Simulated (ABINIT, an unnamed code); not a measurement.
# A GW run on VCu3S4 (Sulvanite) in ABINIT, with inputs changed

What do changed inputs do to GW on VCu3S4 (Sulvanite)?

Main program and level: ABINIT 10.8.3; LDA and many-body steps on it, plane waves.

Most raw output is cut from this account.

In doubt: a PseudoDojo file used here is known to give poor structures and forces, which bears on pressures, cells, forces and phonons.

## (1) Starting point

The structure is cubic, space group P-43m (No. 215). Conventional cell: a = 5.391 Å, b = 5.391 Å, c = 5.391 Å, α = 90.00°, β = 90.00°, γ = 90.00°. V has 4 S at 2.21 Å nearest. Nearest to Cu lie 4 S at 2.30 Å. S has 1 V at 2.21 Å and 3 Cu at 2.30 Å nearest. Farther neighbours and most contacts between anions are not listed.

The cell and positions come from the Crystallography Open Database and are kept as given unless a step says otherwise.

## (2) Screening, 2×2×2 mesh, 237 bands, screening to 141.5 eV

This step: ABINIT 10.8.3; RPA screening on LDA, plane waves, norm-conserving pseudopotentials.

The RPA dielectric matrix is built and inverted for each q.

The input, run.abi:

```
acell 3*1.0 Angstrom
rprim 
  5.391200000000 0.000000000000 0.000000000000
  0.000000000000 5.391200000000 0.000000000000
  0.000000000000 0.000000000000 5.391200000000
ntypat 3
znucl 23 29 16
natom 8
typat 1 2 2 2 3 3 3 3
xred 
  0.000000000000 0.000000000000 0.000000000000
  0.500000000000 0.000000000000 0.000000000000
  0.000000000000 0.500000000000 0.000000000000
  0.000000000000 0.000000000000 0.500000000000
  0.237200000000 0.237200000000 0.237200000000
  0.237200000000 0.762800000000 0.762800000000
  0.762800000000 0.762800000000 0.237200000000
  0.762800000000 0.237200000000 0.762800000000
pp_dirpath "pseudos"
pseudos "V.upf, Cu.upf, S.upf"
ecut 38
ngkpt 2 2 2
nshiftk 1
shiftk 0 0 0
kptopt 1
chksymbreak 0
istwfk *1
occopt 1
irdwfk 1
optdriver 3
nband 237
ecuteps 5.2
inclvkb 2
awtr 1
symchi 1
indata_prefix "in"
outdata_prefix "out"
tmpdata_prefix "tmp"
```

The run is started by

```console
$ OMP_NUM_THREADS=1 mpirun -n 4 abinit run.abi > log
```

It took 2.7 min on 4 MPI ranks of Arm Neoverse V2, shared host; peak memory 2.5 GiB; 11 min of CPU time.

This step gave:

```yaml
eps_infinity_with_local_fields_on_this_mesh_along_the_program_s_q_direction: 7.784
the_same_without_local_fields: 10.01
plasma_frequency: 28.76 eV
plane_waves_in_the_screening_matrix: 619
```

Local fields lower ε∞ by 22 %. On a Γ-centred mesh this coarse the value itself is usually too large, while a short band sum pulls it down.

## (3) Base

The self-energy is evaluated for the states that the input lists, and the levels follow from it, in one-shot runs by the linearised quasiparticle equation.

This step: G0W0 on LDA, plane waves, norm-conserving pseudopotentials.

run.abi: that of step 2 with these lines changed.

```diff
@@ -29,8 +29,21 @@
 irdwfk 1
-optdriver 3
+optdriver 4
 nband 237
+gwcalctyp 0
+ecutsigx 38
+symsigma 1
+nkptgw 4
+kptgw 
+  0.5000000000 0.5000000000 0.5000000000
+  0.5000000000 0.0000000000 0.0000000000
+  0.5000000000 0.5000000000 0.0000000000
+  0.0000000000 0.0000000000 0.0000000000
+bdgw 
+  45 49
+  46 49
+  45 49
+  45 49
 ecuteps 5.2
-inclvkb 2
-awtr 1
-symchi 1
+irdscr 1
+ppmodel 1
 indata_prefix "in"
```

Run time: 87 s. Hardware: 4 MPI ranks; peak memory 2 GiB.

Numbers from this step:

```
G0W0 gap on the mesh                         : 2.215 eV
starting gap on the mesh                     : 0.9837 eV
k of the valence top                         : 0.5, 0.5, 0.5
k of the conduction bottom                   : 0.5, 0, 0
Z at the valence top                         : 0.751
Z at the conduction bottom                   : 0.74
least direct G0W0 gap on the computed points : 2.628 eV
```

The gap on the mesh goes from 0.98 eV to 2.21 eV, a correction of +1.23 eV.

## (4) Exchange cutoff

run.abi: that of step 3 with these lines changed.

```diff
@@ -32,3 +32,3 @@
 gwcalctyp 0
-ecutsigx 38
+ecutsigx 11.4
 symsigma 1
```

Wall time 86 s (4 MPI ranks); peak memory 2 GiB; 5.7 min of CPU time.

Numbers from this step:

```yaml
g0w0_gap_on_the_mesh: 1.695 eV
starting_gap_on_the_mesh: 0.9837 eV
k_of_the_valence_top: 0.5, 0.5, 0.5
k_of_the_conduction_bottom: 0.5, 0.5, 0
z_at_the_valence_top: 0.751
z_at_the_conduction_bottom: 0.755
least_direct_g0w0_gap_on_the_computed_points: 1.863 eV
```

## (5) Point off the mesh

run.abi: that of step 4 with these lines changed.

```diff
@@ -32,15 +32,9 @@
 gwcalctyp 0
-ecutsigx 11.4
+ecutsigx 38
 symsigma 1
-nkptgw 4
+nkptgw 1
 kptgw 
-  0.5000000000 0.5000000000 0.5000000000
-  0.5000000000 0.0000000000 0.0000000000
-  0.5000000000 0.5000000000 0.0000000000
-  0.0000000000 0.0000000000 0.0000000000
+  0.137 0.291 0
 bdgw 
-  45 49
-  46 49
-  45 49
-  45 49
+  47 48
 ecuteps 5.2
```

The job ended after 2.4 s (4 MPI ranks; peak memory 0.06 GiB).

The run stopped with an error after 2.4 s.

The program's words: k-point [ 1.3700E-01,  2.9100E-01,  0.0000E+00]  not in the list of k points treated in the preparatory SCF run. Change kptgw, or shiftk of previous run.

The fault put into this input: point off the mesh.

## (6) The runs together

Times are wall times on 4 MPI ranks of Arm Neoverse V2, shared host, good to a factor of about two. A run's time includes the screening step that it read.

| run | mesh | bands | screening cutoff (eV) | DFT gap (eV) | gap on the mesh (eV) | direct (eV) | ε∞ used | time |
| --- | --- | --- | --- | --- | --- | --- | --- | --- |
| base | 2×2×2 | 237 | 141.5 | 0.984 | 2.215 | 2.628 | 7.78 | 4.2 min |
| exchange cutoff | 2×2×2 | 237 | 141.5 | 0.984 | 1.695 | 1.863 | 7.78 | 4.2 min |

## (7) Summary of results

```
base            : 2.215 eV
exchange cutoff : 1.695 eV
known limits    : not at the basis limit; no spin polarisation; d shell near the gap, gap tends to lie low; d states lean on the start; coarse k mesh
```

What this shows: Exchange cutoff: −0.520 eV against base (keys changed: ecutsigx). Bands and cutoff are finite, so the gap is not at the basis limit. The miss can reach some tenths of an eV and take either sign; the mesh is an error of its own. The 2×2×2 mesh is coarse for this cell, which bears on the long-range parts of exchange and screening. The runs have no spin polarisation. For a closed low-spin shell that is the natural state; where a d or f shell is open it is a constraint, and the gap is then not the crystal's own. A d shell, filled or nearly so, lies near the gap. One-shot GW converges very slowly in bands there, not always from below, and on a semilocal start the gap tends to come out low; starts rich in exact exchange can overshoot instead. With d states at the gap, one-shot GW leans hard on its start.

[Paths, hosts, dates, memory and timing lines, banners, echoed tables and standing remarks are left out of the program output.]

[Logs are printed without paths, hosts, clocks, repeated set-up lines and the standing remarks that a program may print on its own settings, such as how far it seeks lower states.]

[Runs of the session that timed out or met a known fault of the program may be left out.]

[Hosts, paths, dates, database ids (printed as entryN), source tags and the programs' standing remarks are cut or masked in the printed files.]

[G0W0 gaps are taken among the corrected bands and points alone; a level outside them can change the order at an edge.]

[Where the unnamed code stands beside ABINIT at settings called matched, ABINIT's density can come from a denser mesh and the files from another edition; pairs whose starting gaps differed by over 0.03 eV were left out, so agreement reads better than it is.]
